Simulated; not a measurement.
**ThSiO4 (I4_1/amd): the host for defect calculations**

Aim: the runs on the perfect crystal ThSiO4 (I4_1/amd) that a defect calculation needs first.

Program: an electronic-structure code. Level of theory: plane-wave PAW DFT, PBEsol; single point of the host's primitive cell on a dense mesh, in the first sound run; inputs show where later runs differ. Results are calculated unless marked as measured.

### 1. Starting point

Symmetry: I4_1/amd, No. 141, tetragonal system. The conventional cell has a = 7.130 Å, b = 7.130 Å, c = 6.302 Å, α = 90.00°, β = 90.00°, γ = 90.00°. Nearest to Th lie 8 O at 2.36 to 2.45 Å. Si has 4 O at 1.64 Å nearest. Nearest to O lie 1 Si at 1.64 Å and 2 Th at 2.36 to 2.45 Å. Farther neighbours and most contacts between anions are not listed.

### 2. Primitive cell on a dense mesh

A dense mesh gives the host's converged energy, against which the supercell's sampling is tested.

File dense/input.yaml:

```yaml
crystal:
  lattice:
    - [-3.5648774365, 3.5648774365, 3.1508029201]
    - [3.5648774365, -3.5648774365, 3.1508029201]
    - [3.5648774365, 3.5648774365, -3.1508029201]
  atoms:
    - { symbol: Th, position: [0.5, 0.5, 0.0] }
    - { symbol: Th, position: [0.25, 0.75, 0.5] }
    - { symbol: Si, position: [0.0, 0.0, 0.0] }
    - { symbol: Si, position: [0.75, 0.25, 0.5] }
    - { symbol: O, position: [0.1669104867, 0.3441408741, 0.1772303875] }
    - { symbol: O, position: [0.7396800992, 0.4169104867, 0.3227696125] }
    - { symbol: O, position: [0.0941408741, 0.4169104867, 0.6772303875] }
    - { symbol: O, position: [0.1669104867, 0.9896800992, 0.8227696125] }
    - { symbol: O, position: [0.6558591259, 0.8330895133, 0.8227696125] }
    - { symbol: O, position: [0.5830895133, 0.2603199008, 0.6772303875] }
    - { symbol: O, position: [0.5830895133, 0.9058591259, 0.3227696125] }
    - { symbol: O, position: [0.0103199008, 0.8330895133, 0.1772303875] }
basis:
  ecutwfc: 420
  xc_grid: 2
hamiltonian:
  xc: pbesol
kpoints:
  mp_grid: { grid: [6, 6, 6] }
scf:
  occupations: { method: fermi_dirac, width: 0.01 }
  max_iter: 80
```

Launch:

```console
$ dft run input.yaml --threads 4 --pin off --max-ram 7536MiB --backend cpu --events-out ev --progress --plain --runs-dir out
```

Numbers of over 12 decimals in the logs are rounded to 6 here.

Output:

```text
Engine: dft, aarch64-unknown-linux-gnu
Pseudopotentials: kind: paw
Pseudopotential: Th, paw, valence charge 12, recommended cutoff 420 eV (normal), Th.paw
Pseudopotential: Si, paw, valence charge 4, recommended cutoff 420 eV (normal), Si.paw
Pseudopotential: O, paw, valence charge 6, recommended cutoff 420 eV (normal), O.paw
Functional definition: PBEsol
  exchange = pbesol_x
  correlation = pbesol_c
Crystal: 12 atoms, lattice volume = 160.166 Å³
Basis set: ecut = 420 eV, 3111 PW (Γ), exchange–correlation on 80×80×80 points (8 copies of the dense FFT grid, shifted against one another)
Bands: 52, of which v1, the nominal top of the filled ones, is band 40 counted from 1 (39 counted from 0)
Symmetry: 16 space group operations
Space group: I41/amd (ITA 141), of the structure as read, at distance tolerance 5.4e-5 Å
k-points: 30 of 216
Non-local potential: Th, projectors of the file, l = 0: 3, l = 1: 2, l = 2: 2, l = 3: 3
Non-local potential: Si, projectors of the file, l = 0: 2, l = 1: 2, l = 2: 2
Non-local potential: O, projectors of the file, l = 0: 2, l = 1: 2, l = 2: 1
PAW form: soft (Blöchl's): semilocal exchange-correlation on the pseudo side does not see the compensation charge
PAW frozen core: Th, regenerated for the run's functional, and the local potential with it (the file was generated under x = pbe(κ = 0.804, μ = 0.219515), c = pbe(β = 0.066725))
PAW frozen core: Si, regenerated for the run's functional, and the local potential with it (the file was generated under x = pbe(κ = 0.804, μ = 0.219515), c = pbe(β = 0.066725))
PAW frozen core: O, regenerated for the run's functional, and the local potential with it (the file was generated under x = pbe(κ = 0.804, μ = 0.219515), c = pbe(β = 0.066725))
PAW one-centre angular grid: Th, 590 points (default); XC on 64 Gauss nodes
PAW one-centre angular grid: Si, 110 points (default); XC on 64 Gauss nodes
PAW one-centre angular grid: O, 110 points (default); XC on 64 Gauss nodes
Initial density: superposition of atomic densities (neutral atoms: chi_scale 0, normalization atom), corrected by the library's trained network
Initial wavefunctions: pseudopotential atomic-orbital guess
Functional: x = pbesol(κ = 0.804, μ = 0.123457), c = pbesol(β = 0.046)
SCF iter   1: F=—  HF=-31862.572302 eV  |F-HF|=—  |Δ(HF+E_count)|=         —  Δρ=1.45e-2  dr2=2.86e-1  ethr=1.77e-3  ⟨swp⟩=7.1  Hψ=6652  notcnv=0
preconditioner: auto → Resta (q_TF=auto, 2.430 Å⁻¹)  ε∞=4.9  [insulator: Δε(μ)=4.772 eV  Ē_g=12.986 eV  σ=0.010 eV  W_gap=1.00  n_scr=42 (ndim 8)  ℏωp=25.6 eV  f_vac=0.032  D(μ)=0.00/eV (n_scr^D=0)  ε∞_Penn≈4.9]
SCF iter   2: F=—  HF=-31862.505302 eV  |F-HF|=—  |Δ(HF+E_count)|=   6.70e-2  Δρ=2.91e-3  dr2=6.15e-3  ethr=3.57e-4  ⟨swp⟩=2.9  Hψ=2796  notcnv=0  defer=202
SCF iter   3: F=—  HF=-31862.505925 eV  |F-HF|=—  |Δ(HF+E_count)|=   6.23e-4  Δρ=1.27e-3  dr2=1.36e-3  ethr=7.69e-6  ⟨swp⟩=3.0  Hψ=2450  notcnv=0  defer=82
automatic band count: iteration 3 solves 48 bands in place of 52: the levels show a gap, and the empty bands left out lie too high to hold charge; the band table lists the bands solved (type scf.n_extra_bands for more)
SCF iter   4: F=—  HF=-31862.506892 eV  |F-HF|=—  |Δ(HF+E_count)|=   9.67e-4  Δρ=1.48e-4  dr2=4.20e-5  ethr=1.70e-6  ⟨swp⟩=2.4  Hψ=2508  notcnv=0  defer=82
SCF iter   5: F=—  HF=-31862.507020 eV  |F-HF|=—  |Δ(HF+E_count)|=   1.28e-4  Δρ=3.63e-5  dr2=2.79e-6  ethr=5.25e-8  ⟨swp⟩=2.1  Hψ=2342  notcnv=0  defer=82
SCF iter   6: F=—  HF=-31862.507022 eV  |F-HF|=—  |Δ(HF+E_count)|=   2.01e-6  Δρ=1.09e-5  dr2=2.93e-7  ethr=3.49e-9  ⟨swp⟩=2.0  Hψ=2148  notcnv=0  defer=82
SCF iter   7: F=-31862.507022 eV  HF=-31862.507022 eV  |F-HF|=7.11e-9  |Δ(HF+E_count)|=   2.59e-7  Δρ=2.41e-6  dr2=1.24e-8  ethr=2.00e-10  ⟨swp⟩=2.0  Hψ=2760  notcnv=0
SCF 1 converged in 7 iterations: F = -31862.507022 eV  dr2 = 1.24e-8
  greatest PAW one-centre occupation: 0.980 electrons in one spin orbital (limit 2), on the Th atom at site 1 (counted from 0), in its partial waves of l = 0
SCF converged after 7 iterations
Free energy (F): -31862.507022 eV
Harris-Foulkes:  -31862.507022 eV  (|F-HF|=7.11e-9)
Internal energy: -31862.507022 eV  (E = F + TS)
E sigma→0 (E₀):  -31862.507022 eV
Fermi energy:    10.133050 eV
--- Per-component energies (eV) ---
  E_band       = -97.817151
  E_kinetic    = 1960.038522
  E_local      = -3870.050508  (includes V_loc(G=0)·N_el)
  E_nonlocal   = 751.463247
  E_hartree    = 1328.573185
  E_xc         = -1473.450321
  E_vxc        = -1208.733495  (∫ρ·V_xc dr)
  E_paw        = -25965.714994  (= ΣΔE_a)
  E_vpaw       = -387.701249  (= ΣTr[D̂ρ^β])
  E_aug_tail   = 0.019755  (compensation charges beyond the density's cutoff)
  E_ewald      = -4594.005990
  E_core_change = 0.620082  (= ΣΔE_core)
  E_smearing   = -0.000000  (= −TS)
  E_closure    = 0.000000  (closes the sum)
  Σ components = -31862.507022   (vs F -31862.507022, Δ=0.00e0)
```

The job ended after 2.7 s (4 threads of Arm Neoverse V2, shared host; peak memory 0.56 GiB; 10 s of CPU time).

The column dr2 measures how far the density is from self-consistency, as an energy; F and HF (Harris–Foulkes) agree once it is small.

### 3. Self-consistent run

This step: plane-wave PAW DFT, PBEsol; single point of the defect-free supercell, a test of its k-points.

System of this step: ThSiO4 (I4_1/amd). The cell holds 48 atoms: 8 Th, 8 Si and 32 O. Its edges and angles: a = 9.515 Å, b = 9.515 Å, c = 10.083 Å, α = 58.0°, β = 58.0°, γ = 64.0°.

File pristine.sampling/input.yaml:

```yaml
crystal:
  lattice:
    - [0.0, 7.1297548729, 6.3016058401]
    - [7.1297548729, 0.0, 6.3016058401]
    - [7.1297548729, 7.1297548729, 0.0]
  atoms:
    - { symbol: Th, position: [0.0, 0.0, 0.5] }
    - { symbol: Th, position: [0.25, 0.25, 0.75] }
    - { symbol: Th, position: [0.5, 0.5, 0.0] }
    - { symbol: Th, position: [0.75, 0.75, 0.25] }
    - { symbol: Th, position: [0.125, 0.625, 0.375] }
    - { symbol: Th, position: [0.375, 0.875, 0.625] }
    - { symbol: Th, position: [0.625, 0.125, 0.875] }
    - { symbol: Th, position: [0.875, 0.375, 0.125] }
    - { symbol: Si, position: [0.0, 0.0, 0.0] }
    - { symbol: Si, position: [0.25, 0.25, 0.25] }
    - { symbol: Si, position: [0.5, 0.5, 0.5] }
    - { symbol: Si, position: [0.75, 0.75, 0.75] }
    - { symbol: Si, position: [0.125, 0.625, 0.875] }
    - { symbol: Si, position: [0.375, 0.875, 0.125] }
    - { symbol: Si, position: [0.625, 0.125, 0.375] }
    - { symbol: Si, position: [0.875, 0.375, 0.625] }
    - { symbol: O, position: [0.2448400496, 0.4220704371, 0.2551599504] }
    - { symbol: O, position: [0.4948400496, 0.6720704371, 0.5051599504] }
    - { symbol: O, position: [0.7448400496, 0.9220704371, 0.7551599504] }
    - { symbol: O, position: [0.9948400496, 0.1720704371, 0.0051599504] }
    - { symbol: O, position: [0.1198400496, 0.7970704371, 0.7029295629] }
    - { symbol: O, position: [0.3698400496, 0.0470704371, 0.9529295629] }
    - { symbol: O, position: [0.6198400496, 0.2970704371, 0.2029295629] }
    - { symbol: O, position: [0.8698400496, 0.5470704371, 0.4529295629] }
    - { symbol: O, position: [0.0470704371, 0.3698400496, 0.6301599504] }
    - { symbol: O, position: [0.2970704371, 0.6198400496, 0.8801599504] }
    - { symbol: O, position: [0.5470704371, 0.8698400496, 0.1301599504] }
    - { symbol: O, position: [0.7970704371, 0.1198400496, 0.3801599504] }
    - { symbol: O, position: [0.1720704371, 0.9948400496, 0.8279295629] }
    - { symbol: O, position: [0.4220704371, 0.2448400496, 0.0779295629] }
    - { symbol: O, position: [0.6720704371, 0.4948400496, 0.3279295629] }
    - { symbol: O, position: [0.9220704371, 0.7448400496, 0.5779295629] }
    - { symbol: O, position: [0.0779295629, 0.2551599504, 0.2448400496] }
    - { symbol: O, position: [0.3279295629, 0.5051599504, 0.4948400496] }
    - { symbol: O, position: [0.5779295629, 0.7551599504, 0.7448400496] }
    - { symbol: O, position: [0.8279295629, 0.0051599504, 0.9948400496] }
    - { symbol: O, position: [0.2029295629, 0.8801599504, 0.2970704371] }
    - { symbol: O, position: [0.4529295629, 0.1301599504, 0.5470704371] }
    - { symbol: O, position: [0.7029295629, 0.3801599504, 0.7970704371] }
    - { symbol: O, position: [0.9529295629, 0.6301599504, 0.0470704371] }
    - { symbol: O, position: [0.1301599504, 0.4529295629, 0.8698400496] }
    - { symbol: O, position: [0.3801599504, 0.7029295629, 0.1198400496] }
    - { symbol: O, position: [0.6301599504, 0.9529295629, 0.3698400496] }
    - { symbol: O, position: [0.8801599504, 0.2029295629, 0.6198400496] }
    - { symbol: O, position: [0.0051599504, 0.8279295629, 0.1720704371] }
    - { symbol: O, position: [0.2551599504, 0.0779295629, 0.4220704371] }
    - { symbol: O, position: [0.5051599504, 0.3279295629, 0.6720704371] }
    - { symbol: O, position: [0.7551599504, 0.5779295629, 0.9220704371] }
basis:
  ecutwfc: 420
  xc_grid: 2
hamiltonian:
  xc: pbesol
kpoints:
  mp_grid: { grid: [1, 1, 1] }
scf:
  occupations: { method: fermi_dirac, width: 0.01 }
  max_iter: 80
```

Output:

```text
[...]
Crystal: 48 atoms, lattice volume = 640.664 Å³
Basis set: ecut = 420 eV, 12505 PW (Γ), exchange–correlation on 128×128×144 points (8 copies of the dense FFT grid, shifted against one another)
Bands: 208, of which v1, the nominal top of the filled ones, is band 160 counted from 1 (159 counted from 0)
Symmetry: 64 space group operations
[...]
k-points: 1
[...]
SCF iter   1: F=—  HF=-127450.315980 eV  |F-HF|=—  |Δ(HF+E_count)|=         —  Δρ=1.47e-2  dr2=1.17e0  ethr=1.77e-3  ⟨swp⟩=7.0  Hψ=872  notcnv=0  defer=2
[...]
SCF iter   7: F=-127450.046210 eV  HF=-127450.046210 eV  |F-HF|=2.54e-8  |Δ(HF+E_count)|=   9.30e-7  Δρ=2.07e-6  dr2=3.60e-8  ethr=2.00e-10  ⟨swp⟩=2.0  Hψ=350  notcnv=0
SCF 1 converged in 7 iterations: F = -127450.046210 eV  dr2 = 3.60e-8
[...]
SCF converged after 7 iterations
Free energy (F): -127450.046210 eV
[...]
Internal energy: -127450.046210 eV  (E = F + TS)
E sigma→0 (E₀):  -127450.046210 eV
Fermi energy:    10.076467 eV
[...]
```

It took 2.4 s on 4 threads; peak memory 0.68 GiB; 8.6 s of CPU time.

This step gave:

```
energy over dense mesh : -3.78e-4 eV/atom
```

### 4. Defect free supercell relaxed from its symmetric sites

This cell, the one that will hold the defects, is built from the relaxed host. Its coarser k-points can move the atoms a little, so it is relaxed from the symmetric sites, as the reference for the test of stability.

This step: plane-wave PAW DFT, PBEsol; relaxation of the defect-free supercell from its symmetric sites.

pristine.symmetric/input.yaml, as its differences from pristine.sampling/input.yaml of step 3:

```diff
@@ -64 +64,12 @@
   max_iter: 80
+output:
+  forces: true
+relax:
+  f_tol: 0.01
+  max_steps: 60
+  escape_saddle: false
+checkpoint:
+  write: "../pristine.symmetric.run"
+  compress: false
+  write_wavefunctions: false
+  write_every: 100000
```

Output:

```text
[... repeated set-up lines and file paths are left out, and long positions are rounded to six places ...]
[...]
Crystal: 48 atoms, lattice volume = 640.664 Å³
Basis set: ecut = 420 eV, 12505 PW (Γ), exchange–correlation on 128×128×144 points (8 copies of the dense FFT grid, shifted against one another)
Bands: 208, of which v1, the nominal top of the filled ones, is band 160 counted from 1 (159 counted from 0)
Symmetry: 64 space group operations
[...]
k-points: 1
[...]
SCF iter   1: F=—  HF=-127450.315979 eV  |F-HF|=—  |Δ(HF+E_count)|=         —  Δρ=1.47e-2  dr2=1.17e0  ethr=1.77e-3  ⟨swp⟩=7.0  Hψ=872  notcnv=0  defer=2
[...]
SCF iter   6: F=-127450.046210 eV  HF=-127450.046210 eV  |F-HF|=7.64e-7  |Δ(HF+E_count)|=   5.88e-6  Δρ=1.07e-5  dr2=8.40e-7  ethr=7.81e-10  ⟨swp⟩=4.0  Hψ=680  notcnv=0
SCF 1 converged in 6 iterations: F = -127450.046210 eV  dr2 = 8.40e-7
[...]
relax step   1: F+E_penalty+E_count = -127450.04621031 eV  Δ(F+E_penalty+E_count) = +0.000e0 eV  max|allowed force component| = 2.261e-2 eV/Å  Δτ_max = 0.0000 Å  (6 SCF iters, dr2 threshold 2.50e-6 eV, accepted)
[... the SCF cycles and remarks between the steps are left out from here to the last step ...]
relax step   2: F+E_penalty+E_count = -127450.04644496 eV  Δ(F+E_penalty+E_count) = -2.347e-4 eV  max|allowed force component| = 1.010e-2 eV/Å  Δτ_max = 0.0004 Å  (4 SCF iters, accepted)
SCF iter   1: F=—  HF=-127450.045467 eV  |F-HF|=—  |Δ(HF+E_count)|=         —  Δρ=6.18e-5  dr2=3.59e-5  ethr=1.19e-7  ⟨swp⟩=2.0  Hψ=343  notcnv=0  defer=42
[...]
SCF iter   4: F=-127450.046504 eV  HF=-127450.046504 eV  |F-HF|=2.94e-9  |Δ(HF+E_count)|=   1.29e-7  Δρ=2.03e-6  dr2=1.34e-8  ethr=3.13e-11  ⟨swp⟩=5.0  Hψ=645  notcnv=0
SCF 3 converged in 4 iterations: F = -127450.046504 eV  dr2 = 1.34e-8
relax step   3: F+E_penalty+E_count = -127450.04650391 eV  Δ(F+E_penalty+E_count) = -5.895e-5 eV  max|allowed force component| = 8.371e-5 eV/Å  Δτ_max = 0.0003 Å  (4 SCF iters, accepted)
SCF converged after 4 iterations
Free energy (F): -127450.046504 eV
[...]
Internal energy: -127450.046504 eV  (E = F + TS)
E sigma→0 (E₀):  -127450.046504 eV
Fermi energy:    10.076107 eV
[...]
--- Forces (eV/Å), atoms counted from 1 ---
  atom   1  Th     0.00000000    -0.00000000    -0.00000000
  atom   2  Th     0.00000000     0.00000000    -0.00000000
  atom   3  Th     0.00000000    -0.00000000    -0.00000000
  atom   4  Th     0.00000000     0.00000000    -0.00000000
  atom   5  Th     0.00000000     0.00000000    -0.00000000
  atom   6  Th     0.00000000     0.00000000    -0.00000000
  atom   7  Th     0.00000000     0.00000000     0.00000000
  atom   8  Th     0.00000000    -0.00000000     0.00000000
  atom   9  Si     0.00000000    -0.00000000    -0.00000000
  atom  10  Si     0.00000000    -0.00000000    -0.00000000
  atom  11  Si     0.00000000    -0.00000000     0.00000000
  atom  12  Si    -0.00000000     0.00000000    -0.00000000
  atom  13  Si    -0.00000000    -0.00000000     0.00000000
  atom  14  Si    -0.00000000    -0.00000000     0.00000000
  atom  15  Si     0.00000000    -0.00000000     0.00000000
  atom  16  Si     0.00000000    -0.00000000    -0.00000000
  atom  17  O     -0.00001262     0.00000000    -0.00008371
  atom  18  O     -0.00001262    -0.00000000    -0.00008371
  atom  19  O     -0.00001262     0.00000000    -0.00008371
  atom  20  O     -0.00001262    -0.00000000    -0.00008371
  atom  21  O      0.00000000     0.00001262    -0.00008371
  atom  22  O     -0.00000000     0.00001262    -0.00008371
  atom  23  O     -0.00000000     0.00001262    -0.00008371
  atom  24  O     -0.00000000     0.00001262    -0.00008371
  atom  25  O     -0.00000000    -0.00001262    -0.00008371
  atom  26  O     -0.00000000    -0.00001262    -0.00008371
  atom  27  O     -0.00000000    -0.00001262    -0.00008371
  atom  28  O     -0.00000000    -0.00001262    -0.00008371
  atom  29  O      0.00001262    -0.00000000    -0.00008371
  atom  30  O      0.00001262     0.00000000    -0.00008371
  atom  31  O      0.00001262     0.00000000    -0.00008371
  atom  32  O      0.00001262    -0.00000000    -0.00008371
  atom  33  O      0.00000000     0.00001262     0.00008371
  atom  34  O     -0.00000000     0.00001262     0.00008371
  atom  35  O     -0.00000000     0.00001262     0.00008371
  atom  36  O     -0.00000000     0.00001262     0.00008371
  atom  37  O     -0.00001262     0.00000000     0.00008371
  atom  38  O     -0.00001262    -0.00000000     0.00008371
  atom  39  O     -0.00001262     0.00000000     0.00008371
  atom  40  O     -0.00001262    -0.00000000     0.00008371
  atom  41  O      0.00001262    -0.00000000     0.00008371
  atom  42  O      0.00001262     0.00000000     0.00008371
  atom  43  O      0.00001262    -0.00000000     0.00008371
  atom  44  O      0.00001262     0.00000000     0.00008371
  atom  45  O      0.00000000    -0.00001262     0.00008371
  atom  46  O     -0.00000000    -0.00001262     0.00008371
  atom  47  O     -0.00000000    -0.00001262     0.00008371
  atom  48  O     -0.00000000    -0.00001262     0.00008371
  max |Σ_I F_I| component: 8.81e-19 eV/Å
--- Relaxed structure (3 steps of the walk, 3 accepted, 0 SCFs on fresh bases) ---
  F+E_penalty+E_count = -127450.04650391 eV   max|allowed force component| = 8.371e-5 eV/Å
  atoms:
    - { symbol: Th, position: [0, 0, 0.5] }
    - { symbol: Th, position: [0.250000, 0.250000, 0.75] }
    - { symbol: Th, position: [0.500000, 0.500000, 5.551115123125783e-17] }
    - { symbol: Th, position: [0.75, 0.75, 0.25] }
    - { symbol: Th, position: [0.125, 0.625, 0.375] }
    - { symbol: Th, position: [0.375000, 0.875000, 0.625000] }
    - { symbol: Th, position: [0.625, 0.125, 0.875] }
    - { symbol: Th, position: [0.875000, 0.375000, 0.125000] }
    - { symbol: Si, position: [0, 0, 0] }
    - { symbol: Si, position: [0.250000, 0.250000, 0.25] }
    - { symbol: Si, position: [0.500000, 0.500000, 0.5] }
    - { symbol: Si, position: [0.75, 0.75, 0.75] }
    - { symbol: Si, position: [0.125, 0.625, 0.875] }
    - { symbol: Si, position: [0.375000, 0.875000, 0.125000] }
    - { symbol: Si, position: [0.625, 0.125, 0.375] }
    - { symbol: Si, position: [0.875000, 0.375000, 0.625000] }
    - { symbol: O, position: [0.244847, 0.422004, 0.255153] }
    - { symbol: O, position: [0.494847, 0.672004, 0.505153] }
    - { symbol: O, position: [0.744847, 0.922004, 0.755153] }
    - { symbol: O, position: [0.994847, 0.172004, 0.005153] }
    - { symbol: O, position: [0.119847, 0.797004, 0.702996] }
    - { symbol: O, position: [0.369847, 0.047004, 0.952996] }
    - { symbol: O, position: [0.619847, 0.297004, 0.202996] }
    - { symbol: O, position: [0.869847, 0.547004, 0.452996] }
    - { symbol: O, position: [0.047004, 0.369847, 0.630153] }
    - { symbol: O, position: [0.297004, 0.619847, 0.880153] }
    - { symbol: O, position: [0.547004, 0.869847, 0.130153] }
    - { symbol: O, position: [0.797004, 0.119847, 0.380153] }
    - { symbol: O, position: [0.172004, 0.994847, 0.827996] }
    - { symbol: O, position: [0.422004, 0.244847, 0.077996] }
    - { symbol: O, position: [0.672004, 0.494847, 0.327996] }
    - { symbol: O, position: [0.922004, 0.744847, 0.577996] }
    - { symbol: O, position: [0.077996, 0.255153, 0.244847] }
    - { symbol: O, position: [0.327996, 0.505153, 0.494847] }
    - { symbol: O, position: [0.577996, 0.755153, 0.744847] }
    - { symbol: O, position: [0.827996, 0.005153, 0.994847] }
    - { symbol: O, position: [0.202996, 0.880153, 0.297004] }
    - { symbol: O, position: [0.452996, 0.130153, 0.547004] }
    - { symbol: O, position: [0.702996, 0.380153, 0.797004] }
    - { symbol: O, position: [0.952996, 0.630153, 0.047004] }
    - { symbol: O, position: [0.130153, 0.452996, 0.869847] }
    - { symbol: O, position: [0.380153, 0.702996, 0.119847] }
    - { symbol: O, position: [0.630153, 0.952996, 0.369847] }
    - { symbol: O, position: [0.880153, 0.202996, 0.619847] }
    - { symbol: O, position: [0.005153, 0.827996, 0.172004] }
    - { symbol: O, position: [0.255153, 0.077996, 0.422004] }
    - { symbol: O, position: [0.505153, 0.327996, 0.672004] }
    - { symbol: O, position: [0.755153, 0.577996, 0.922004] }
```

Run time: 5.9 s. Hardware: 4 threads; peak memory 0.67 GiB; 21 s of CPU time.

No atom moved by 0.005 Å in the relaxation.

(Part 1 of 2 ends here.)

[Logs are printed without paths, hosts, clocks, repeated set-up lines and the standing remarks that a program may print on its own settings, such as how far it seeks lower states.]

[Hosts, paths, dates, database ids (printed as entryN), source tags and the programs' standing remarks are cut or masked in the printed files.]

[Runs of the host that timed out are not shown.]

[For some hosts the program warned that the k-mesh of the response run may be too coarse for force constants and the static dielectric constant; such warnings are not always shown.]
